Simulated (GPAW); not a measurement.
Consider KAgF3 (Cmmm).

```cif
data_structure
_symmetry_space_group_name_H-M 'P 1'
_symmetry_Int_Tables_number 1
_cell_length_a 4.4040
_cell_length_b 4.4040
_cell_length_c 4.1500
_cell_angle_alpha 90.000
_cell_angle_beta 90.000
_cell_angle_gamma 90.773
_cell_volume 80.48
loop_
_atom_site_label
_atom_site_type_symbol
_atom_site_fract_x
_atom_site_fract_y
_atom_site_fract_z
_atom_site_occupancy
Ag1 Ag 0.50000 0.50000 0.00000 1
K2 K 0.00000 0.00000 0.50000 1
F3 F 0.50000 0.50000 0.50000 1
F4 F 0.00000 0.50000 0.00000 1
F5 F 0.50000 0.00000 0.00000 1
```

Absorber: atom 4, with 2 Ag at 2.20 Å (linear, site symmetry 2/m). Method: GPAW, PBE, excited-electron core hole (neutral cell), 10-atom cell with 6.1 Å between holes, 5×5×5 k points, dipole transitions, Gaussian full width 0.9 eV up to 4 eV, rising linearly to 3.5 eV at 25 eV.

**Question.** What does the F K edge look like?

Main maxima up to 24 eV above the zero (height): 0.1 eV (0.14), 6.0 eV (2.24) and 17.7 eV (1.61). A K edge sees empty p states on the absorber. The total-energy difference is 691.24 eV. One term is added: -9.97 eV, since the hole is spin-paired here and a spin-polarised one costs that much less in the free atom (computed apart). The photon energy is then 681.27 eV. The functional leaves an error of a few eV in such absolute values.

The F K spectrum (energy from the lowest empty level; intensity scaled to a mean of 1 over the first 20 eV; polarised curves are means over the symmetry-equivalent atoms):

| E (eV) | isotropic | ε ∥ x | ε ∥ y | ε ∥ z |
| --- | --- | --- | --- | --- |
| -2.00 | 0.00 | 0.00 | 0.00 | 0.00 |
| -1.25 | 0.00 | 0.00 | 0.00 | 0.00 |
| -0.50 | 0.05 | 0.07 | 0.07 | 0.00 |
| 0.25 | 0.13 | 0.19 | 0.20 | 0.00 |
| 1.00 | 0.01 | 0.02 | 0.02 | 0.00 |
| 1.75 | 0.02 | 0.02 | 0.02 | 0.01 |
| 2.50 | 0.11 | 0.13 | 0.14 | 0.06 |
| 3.25 | 0.26 | 0.31 | 0.32 | 0.14 |
| 4.00 | 0.66 | 0.79 | 0.83 | 0.34 |
| 4.75 | 1.30 | 1.53 | 1.63 | 0.74 |
| 5.50 | 2.03 | 2.02 | 2.15 | 1.92 |
| 6.25 | 2.19 | 1.94 | 2.00 | 2.63 |
| 7.00 | 1.97 | 1.85 | 1.90 | 2.16 |
| 7.75 | 1.71 | 1.82 | 1.82 | 1.49 |
| 8.50 | 1.38 | 1.58 | 1.48 | 1.07 |
| 9.25 | 1.21 | 1.37 | 1.27 | 0.98 |
| 10.00 | 1.12 | 1.25 | 1.17 | 0.95 |
| 10.75 | 1.09 | 1.21 | 1.14 | 0.92 |
| 11.50 | 1.03 | 1.09 | 1.04 | 0.95 |
| 12.25 | 0.79 | 0.81 | 0.80 | 0.76 |
| 13.00 | 0.55 | 0.59 | 0.58 | 0.47 |
| 13.75 | 0.43 | 0.47 | 0.46 | 0.36 |
| 14.50 | 0.45 | 0.46 | 0.46 | 0.45 |
| 15.25 | 0.67 | 0.63 | 0.63 | 0.75 |
| 16.00 | 1.04 | 0.93 | 0.93 | 1.26 |
| 16.75 | 1.41 | 1.18 | 1.18 | 1.85 |
| 17.50 | 1.60 | 1.28 | 1.26 | 2.27 |
| 18.25 | 1.52 | 1.17 | 1.14 | 2.23 |
| 19.00 | 1.22 | 0.94 | 0.92 | 1.78 |
| 19.75 | 0.89 | 0.72 | 0.73 | 1.23 |
| 20.50 | 0.71 | 0.61 | 0.65 | 0.85 |
| 21.25 | 0.69 | 0.65 | 0.72 | 0.70 |
| 22.00 | 0.79 | 0.80 | 0.88 | 0.70 |
| 22.75 | 0.95 | 1.00 | 1.08 | 0.77 |
| 23.50 | 1.11 | 1.19 | 1.27 | 0.88 |
| 24.25 | 1.27 | 1.36 | 1.43 | 1.01 |
| 25.00 | 1.40 | 1.50 | 1.54 | 1.15 |
| 25.75 | 1.49 | 1.58 | 1.60 | 1.28 |
| 26.50 | 1.53 | 1.62 | 1.62 | 1.36 |
| 27.25 | 1.56 | 1.64 | 1.63 | 1.40 |
| 28.00 | 1.59 | 1.66 | 1.66 | 1.44 |
| 28.75 | 1.64 | 1.71 | 1.71 | 1.49 |
| 29.50 | 1.69 | 1.77 | 1.76 | 1.55 |
| 30.25 | 1.72 | 1.81 | 1.78 | 1.57 |
| 31.00 | 1.69 | 1.80 | 1.74 | 1.52 |
| 31.75 | 1.59 | 1.72 | 1.63 | 1.41 |

The primitive cell holds an odd number of electrons, so a spin-paired run has to come out metallic; that is right for a metal, but some such compounds are magnetic or distorted insulators. The crystal has 2 inequivalent F sites and not all are shown here, while a measurement adds them all. The holes are only 6.1 Å apart, so the shape is probably not converged with cell size; no larger cell was run here. The mesh is coarse (0.29 Å⁻¹ between points), so small maxima may be mesh ripples. The structure is a published determination, not relaxed.

What the underlying runs cost (GPAW, PBE, KAgF3, cutoff 500 eV), all on 4 MPI ranks of Intel Xeon Platinum 8488C (Sapphire Rapids), shared host:

| run | atoms | k-mesh | spectrum's k-mesh | empty bands | core hole | wall time |
| --- | --- | --- | --- | --- | --- | --- |
| SCF | 5 | 6×6×6 | – | – | – | 15 s |
| core-level spectrum | 10 | 4×4×4 | 5×5×5 | 99 | XCH | 89 s |

[Banner, clock and machine lines of the logs are left out without a mark of their own.]

[Logs are printed without paths, hosts, clocks, repeated set-up lines and the standing remarks that a program may print on its own settings, such as how far it seeks lower states.]

[Hosts, paths, dates, database ids (printed as entryN), source tags and the programs' standing remarks are cut or masked in the printed files.]

[Lists of maxima count a maximum above −3 eV only where it reaches 4 % of the highest in the window and stands out from its surroundings by 2 % of it (1.5 % where it reaches 55 %); shoulders and weaker maxima are passed over, and of the rest the first, up to two pre-edge ones and the few strongest are named.]
